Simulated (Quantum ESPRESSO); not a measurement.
# Bands by layer and vacuum level of monolayer InSe, strain +2 %

Wanted: the bands by layer, the work function or ionisation potential, and valence spectra of monolayer InSe, strain +2 %. Spin–orbit coupling is left out of the bands unless a step names it.

Calculated with Quantum ESPRESSO 7.5; DFT, PBEsol, plane waves, ultrasoft GBRV pseudopotentials, scalar-relativistic.

### Step 1. The starting structure

The cell holds 4 atoms: 2 Se and 2 In. Its edges and angles: a = 4.080 Å, b = 4.080 Å, c = 20.358 Å, α = 90.0°, β = 90.0°, γ = 120.0°. It derives from InSe. How the cell was made: sheets cut from a layered crystal; 1 sheet; biaxial strain (%): 2. Regions: L1, 1 atom (1 Se); L2, 1 atom (1 In); L3, 1 atom (1 In); rest, 1 atom (1 Se). Vacuum lies along c.

### Step 2. Relaxation

The cut or typed positions aren't at rest, and spectra shift with geometry, so the relaxation comes first. A dispersion term is on.

relax.in

```
&control
  calculation = 'relax'
  prefix = 'pes'
  outdir = './tmp'
  pseudo_dir = './pp'
  tprnfor = .true.
  nstep = 45
  forc_conv_thr = 0.00117
/
&system
  ibrav = 0
  nat = 4
  ntyp = 2
  ecutwfc = 40.0
  ecutrho = 200.0
  occupations = 'smearing'
  nbnd = 27
  smearing = 'fd'
  degauss = 0.00147
  vdw_corr = 'dft-d3'
  dftd3_version = 4
/
&electrons
  conv_thr = 2.4e-08
  mixing_beta = 0.3
  electron_maxstep = 120
  mixing_mode = 'local-TF'
/
&ions
/
ATOMIC_SPECIES
Se 78.9710 se_pbesol_v1.uspp.F.UPF
In 114.8180 in_pbesol_v1.4.uspp.F.UPF
CELL_PARAMETERS angstrom
 4.080000000 0.000000000 0.000000000
 -2.040000000 3.533383647 0.000000000
 0.000000000 0.000000000 20.357712000
ATOMIC_POSITIONS crystal
Se 0.333333333 0.666666667 0.631589247
In 0.666666667 0.333333333 0.569360054
In 0.666666667 0.333333333 0.430805780
Se 0.333333333 0.666666667 0.368410753
K_POINTS automatic
6 6 1 0 0 0
```

On the command line:

```sh
$ OMP_NUM_THREADS=1 mpirun -n 4 pw.x -nk 4 -in relax.in > relax.out
```

Output:

```text
Program PWSCF v.7.5 starts

     This program is part of the open-source Quantum ESPRESSO suite
     for quantum simulation of materials; please cite
         "P. Giannozzi et al., J. Phys.:Condens. Matter 21 395502 (2009);
         "P. Giannozzi et al., J. Phys.:Condens. Matter 29 465901 (2017);
         "P. Giannozzi et al., J. Chem. Phys. 152 154105 (2020);
          URL
     in publications or presentations arising from this work. More details at

     Parallel version (MPI & OpenMP), running on       4 processor cores
     Number of MPI processes:                 4
     Threads/MPI process:                     1

     MPI processes distributed on     1 nodes
     114920 MiB available memory on the printing compute node when the environment starts

     Current dimensions of program PWSCF are:
     Max number of different atomic species (ntypx) = 10
     Max number of k-points (npk) =  40000
     Max angular momentum in pseudopotentials (lmaxx) =  4
     Message from routine setup:
     using ibrav=0 with symmetry is DISCOURAGED, use correct ibrav instead

     K-points division:     npool     =       4
     Subspace diagonalization in iterative solution of the eigenvalue problem:
     a serial algorithm will be used

     G-vector sticks info
     --------------------
     sticks:   dense  smooth     PW     G-vecs:    dense   smooth      PW
     Sum         823     649    199                94631    67643   10903

     Using Slab Decomposition

     bravais-lattice index     =            0
     lattice parameter (alat)  =       7.7101  a.u.
     unit-cell volume          =    1980.5077 (a.u.)^3
     number of atoms/cell      =            4
     number of atomic types    =            2
     number of electrons       =        38.00
     number of Kohn-Sham states=           27
     kinetic-energy cutoff     =      40.0000  Ry
     charge density cutoff     =     200.0000  Ry
     scf convergence threshold =      2.4E-08
     mixing beta               =       0.3000
     number of iterations used =            8  local-TF  mixing
     energy convergence thresh.=      1.0E-04
     force convergence thresh. =      1.2E-03
     Exchange-correlation= SLA  PW   PSX  PSC
                           (   1   4  10   8   0   0   0)
     nstep                     =           45

     celldm(1)=   7.710083  celldm(2)=   0.000000  celldm(3)=   0.000000
     celldm(4)=   0.000000  celldm(5)=   0.000000  celldm(6)=   0.000000

     crystal axes: (cart. coord. in units of alat)
               a(1) = (   1.000000   0.000000   0.000000 )
               a(2) = (  -0.500000   0.866025   0.000000 )
               a(3) = (   0.000000   0.000000   4.989635 )

     reciprocal axes: (cart. coord. in units 2 pi/alat)
               b(1) = (  1.000000  0.577350 -0.000000 )
               b(2) = (  0.000000  1.154701  0.000000 )
               b(3) = (  0.000000 -0.000000  0.200415 )

     PseudoPot. # 1 for Se read from file:
     ./pp/se_pbesol_v1.uspp.F.UPF
     Pseudo is Ultrasoft + core correction, Zval =  6.0
     Generated by new atomic code, or converted to UPF format
     Using radial grid of  877 points,  6 beta functions with:
                l(1) =   0
                l(2) =   0
                l(3) =   1
                l(4) =   1
                l(5) =   2
                l(6) =   2
     Q(r) pseudized with  8 coefficients,  rinner =    1.300   1.300   1.300
                                                       1.300   1.300

     PseudoPot. # 2 for In read from file:
     ./pp/in_pbesol_v1.4.uspp.F.UPF
     Pseudo is Ultrasoft + core correction, Zval = 13.0
     Generated by new atomic code, or converted to UPF format
     Using radial grid of  889 points,  6 beta functions with:
                l(1) =   0
                l(2) =   0
                l(3) =   1
                l(4) =   1
                l(5) =   2
                l(6) =   2
     Q(r) pseudized with  6 coefficients,  rinner =    1.400   1.400   1.400
                                                       1.400   1.400

     atomic species   valence    mass     pseudopotential
     Se                6.00    78.97100     Se( 1.00)
     In               13.00   114.81800     In( 1.00)

      6 Sym. Ops. (no inversion) found

   Cartesian axes

     site n.     atom                  positions (alat units)
         1        Se     tau(   1) = (  -0.0000000   0.5773503   3.1514000  )
         2        In     tau(   2) = (   0.5000000   0.2886751   2.8408990  )
         3        In     tau(   3) = (   0.5000000   0.2886751   2.1495637  )
         4        Se     tau(   4) = (  -0.0000000   0.5773503   1.8382353  )

     --------------------------------------------
     DFT-D3 Dispersion Correction (3-body terms):
     --------------------------------------------
       Reference C6 values for interpolation:

         atom   Coordination number   C6
         Se         0.000           427.35
         Se         0.990           427.57
         Se         1.981           421.05
         In         0.000          1515.48
         In         0.963          1357.98
         In         1.938           855.83
         In         2.935           621.66

       Values used:

         atom   Coordination number  R0_AB[au]  C6      C8
         Se         2.956            3.332    421.05  29958.36
         In         4.308            4.027    621.66  91928.86
         In         4.306            4.027    621.66  91928.86
         Se         2.955            3.332    421.05  29958.36

         Molecular C6 ( Ry / a.u.^6 ) =      8254.71

     number of k points=     7  Fermi-Dirac smearing, width (Ry)=  0.0015
                       cart. coord. in units 2pi/alat
        k(    1) = (   0.0000000   0.0000000   0.0000000), wk =   0.0555556
        k(    2) = (   0.0000000   0.1924501   0.0000000), wk =   0.3333333
        k(    3) = (   0.0000000   0.3849002   0.0000000), wk =   0.3333333
        k(    4) = (   0.0000000  -0.5773503   0.0000000), wk =   0.1666667
        k(    5) = (   0.1666667   0.2886751   0.0000000), wk =   0.3333333
        k(    6) = (   0.1666667   0.4811252   0.0000000), wk =   0.6666667
        k(    7) = (   0.3333333   0.5773503   0.0000000), wk =   0.1111111

     Dense  grid:    94631 G-vectors     FFT dimensions: (  36,  36, 180)

     Smooth grid:    67643 G-vectors     FFT dimensions: (  32,  32, 160)

     Estimated max dynamical RAM per process >     149.39 MB

     Estimated total dynamical RAM >     528.24 MB

     Initial potential from superposition of free atoms

     starting charge      34.9999, renormalised to      38.0000

[...]
atom    2 type  2   force =     0.00000000    0.00000000   -0.00108361
     atom    3 type  2   force =     0.00000000   -0.00000000    0.00172206
     atom    4 type  1   force =     0.00000000    0.00000000   -0.00101221

     Total force =     0.002303     Total SCF correction =     0.000055
     Energy error            =      1.1E-04 Ry
     Gradient error          =      1.7E-03 Ry/Bohr

     number of scf cycles    =   7
     number of bfgs steps    =   6

     energy             old  =    -353.1686323741 Ry
     energy             new  =    -353.1687407061 Ry

     CASE: energy            _new < energy            _old

     new trust radius        =       0.0015169326 bohr
     new conv_thr            =       0.0000000003 Ry

ATOMIC_POSITIONS (crystal)
Se               0.3333333330        0.6666666670        0.6280930686
In               0.6666666670        0.3333333330        0.5678678639
In               0.6666666670        0.3333333330        0.4321644511
Se               0.3333333330        0.6666666670        0.3720404504

     XML data file
     NEW-OLD atomic charge density approx. for the potential

[...]
per-process dynamical memory:    81.3 Mb

     Self-consistent Calculation

[...]
Threshold (ethr) on eigenvalues was too large:
     Diagonalizing with lowered threshold

[...]
total energy              =    -353.16874493 Ry
[...]
iteration #  2     ecut=    40.00 Ry     beta= 0.30
     Davidson diagonalization with overlap
     ethr =  6.50E-09,  avg # of iterations =  1.0

[...]
total cpu time spent up to now is      136.9 secs

     total energy              =    -353.16874453 Ry
     estimated scf accuracy    <       0.00000156 Ry

     iteration #  3     ecut=    40.00 Ry     beta= 0.30
     Davidson diagonalization with overlap
     ethr =  4.10E-09,  avg # of iterations =  2.0

     negative rho (up, down):  3.546E-04 0.000E+00

     total cpu time spent up to now is      138.4 secs

     total energy              =    -353.16874472 Ry
     estimated scf accuracy    <       0.00000010 Ry

     iteration #  4     ecut=    40.00 Ry     beta= 0.30
     Davidson diagonalization with overlap
     ethr =  2.62E-10,  avg # of iterations =  2.0

     negative rho (up, down):  3.514E-04 0.000E+00

     total cpu time spent up to now is      140.0 secs

     total energy              =    -353.16874472 Ry
     estimated scf accuracy    <       0.00000003 Ry

     iteration #  5     ecut=    40.00 Ry     beta= 0.30
     Davidson diagonalization with overlap
     ethr =  9.00E-11,  avg # of iterations =  4.4

     negative rho (up, down):  3.561E-04 0.000E+00

     total cpu time spent up to now is      141.6 secs

     total energy              =    -353.16874472 Ry
     estimated scf accuracy    <       0.00000002 Ry

     iteration #  6     ecut=    40.00 Ry     beta= 0.30
     Davidson diagonalization with overlap
     ethr =  4.30E-11,  avg # of iterations =  1.3

     negative rho (up, down):  3.618E-04 0.000E+00

     total cpu time spent up to now is      143.1 secs

     total energy              =    -353.16874471 Ry
     estimated scf accuracy    <          5.5E-09 Ry

     iteration #  7     ecut=    40.00 Ry     beta= 0.30
     Davidson diagonalization with overlap
     ethr =  1.45E-11,  avg # of iterations =  1.6

     negative rho (up, down):  3.748E-04 0.000E+00

     total cpu time spent up to now is      144.6 secs

     total energy              =    -353.16874469 Ry
     estimated scf accuracy    <          2.2E-09 Ry

     iteration #  8     ecut=    40.00 Ry     beta= 0.30
     Davidson diagonalization with overlap
     ethr =  5.76E-12,  avg # of iterations =  2.6

     negative rho (up, down):  3.765E-04 0.000E+00

     total cpu time spent up to now is      146.1 secs

     total energy              =    -353.16874469 Ry
     estimated scf accuracy    <          3.5E-10 Ry

     iteration #  9     ecut=    40.00 Ry     beta= 0.30
     Davidson diagonalization with overlap
     ethr =  9.20E-13,  avg # of iterations =  2.0

     negative rho (up, down):  3.808E-04 0.000E+00

     total cpu time spent up to now is      147.2 secs

     End of self-consistent calculation

          k = 0.0000 0.0000 0.0000 (  8483 PWs)   bands (ev):

[...]
4.2705   4.6529   4.6529

          k = 0.0000 0.1925 0.0000 (  8459 PWs)   bands (ev):

[...]
4.3826   4.6425   5.2149

          k = 0.0000 0.3849 0.0000 (  8458 PWs)   bands (ev):

[...]
5.1495   5.2759   5.9571

          k = 0.0000-0.5774 0.0000 (  8442 PWs)   bands (ev):

[...]
5.7396   6.1404   6.3588

          k = 0.1667 0.2887 0.0000 (  8440 PWs)   bands (ev):

[...]
-14.9695 -14.8310 -13.3441 -13.2254  -6.6602  -5.2880  -3.8503  -3.1787
    -3.0585  -2.9321  -1.4886   1.5779   1.8518   2.7316   3.6520   3.7739
     4.3691   5.0561   5.3944

          k = 0.1667 0.4811 0.0000 (  8474 PWs)   bands (ev):

   -15.5409 -15.4348 -15.3985 -15.2587 -15.1655 -15.0993 -15.0936 -15.0125
   -14.9761 -14.8000 -12.9057 -12.8200  -6.9687  -6.0902  -4.0833  -3.6217
    -3.5149  -2.7981  -2.1225   1.3627   1.5157   2.8750   3.5102   3.7601
     5.1345   6.0635   6.0768

          k = 0.3333 0.5774 0.0000 (  8490 PWs)   bands (ev):

   -15.5511 -15.4522 -15.3988 -15.2690 -15.1532 -15.1090 -15.0948 -14.9948
   -14.9933 -14.7938 -12.7469 -12.6747  -6.9870  -6.1471  -4.6168  -4.2730
    -3.1712  -2.6664  -2.4952   1.2245   1.7885   2.7062   3.7992   4.7710
     5.8479   6.0890   6.5684

     the Fermi energy is    -0.6210 ev

!    total energy              =    -353.16874468 Ry
     estimated scf accuracy    <          2.0E-10 Ry
     smearing contrib. (-TS)   =      -0.00000000 Ry
     internal energy E=F+TS    =    -353.16874468 Ry

     The total energy is F=E-TS. E is the sum of the following terms:
     one-electron contribution =   -1133.26032185 Ry
     hartree contribution      =     581.46887644 Ry
     xc contribution           =    -133.54649691 Ry
     ewald contribution        =     332.22601489 Ry
     DFT-D3 Dispersion         =      -0.05681725 Ry

     convergence has been achieved in   9 iterations

     negative rho (up, down):  3.808E-04 0.000E+00

     Forces acting on atoms (cartesian axes, Ry/au):

     atom    1 type  1   force =     0.00000000    0.00000000    0.00020925
     atom    2 type  2   force =     0.00000000    0.00000000   -0.00065409
     atom    3 type  2   force =     0.00000000   -0.00000000    0.00115042
     atom    4 type  1   force =     0.00000000    0.00000000   -0.00070558

     Total force =     0.001514     Total SCF correction =     0.000064
     Energy error            =      4.0E-06 Ry
     Gradient error          =      1.2E-03 Ry/Bohr

     bfgs converged in   8 scf cycles and   7 bfgs steps
     (criteria: energy <  1.0E-04 Ry, force <  1.2E-03 Ry/Bohr)

     End of BFGS Geometry Optimization

     Final energy             =    -353.1687446838 Ry

     File ./tmp/pes.bfgs deleted, as requested
Begin final coordinates

ATOMIC_POSITIONS (crystal)
Se               0.3333333330        0.6666666670        0.6280930686
In               0.6666666670        0.3333333330        0.5678678639
In               0.6666666670        0.3333333330        0.4321644511
Se               0.3333333330        0.6666666670        0.3720404504
End final coordinates

     XML data file, charge density, pseudopotentials, collected wavefunctions

     Called by init_run:

     Called by electrons:

     Called by c_bands:

     Called by *egterg:

     Called by h_psi:
                                        0.00s GPU  (     714 calls)

     General routines

     Parallel routines

=------------------------------------------------------------------------------=
   JOB DONE.
=------------------------------------------------------------------------------=
```

Elapsed: 2.5 min, on 4 MPI ranks of Arm Neoverse V1, shared host; 9.9 min of CPU time.

Relaxation path:

```csv
step,energy less that of the first step (eV),largest force (eV/Å)
1,0.0000,0.2729
2,-0.0028,0.2429
3,-0.0057,0.2127
4,-0.0095,0.1710
5,-0.0143,0.1174
6,-0.0189,0.0818
7,-0.0204,0.0443
8,-0.0205,0.0296
```

The atoms that moved most (Å):

```csv
atom,dx,dy,dz,length
Se4,0.000,0.000,0.074,0.074
Se1,0.000,0.000,-0.071,0.071
In2,0.000,0.000,-0.030,0.030
In3,0.000,0.000,0.028,0.028
```

The relaxed structure:

```xyz
4
Lattice="4.0800 0.0000 0.0000 -2.0400 3.5334 0.0000 0.0000 0.0000 20.3577" Properties=species:S:1:pos:R:3
Se    0.0000    2.3556   12.7865
In    2.0400    1.1778   11.5605
In    2.0400    1.1778    8.7979
Se    0.0000    2.3556    7.5739
```

Numbers from this step:

| Quantity | Value |
| --- | --- |
| free energy | -4805.1056 eV |
| Fermi energy | -0.6210 eV |
| gap on the k-mesh | 1.243 eV |

The relaxation ends 5.1 meV an atom lower, with a largest force of 0.030 eV/Å.

[end of part 1 of 3]

[Logs are printed without paths, hosts, clocks, repeated set-up lines and the standing remarks that a program may print on its own settings, such as how far it seeks lower states.]

[Hosts, paths, dates, database ids (printed as entryN), source tags and the programs' standing remarks are cut or masked in the printed files.]

[Maps of the electrostatic potential energy from the unnamed code leave out the sawtooth potential of an applied field or a dipole correction, so their vacuum need not be flat; work functions include it.]
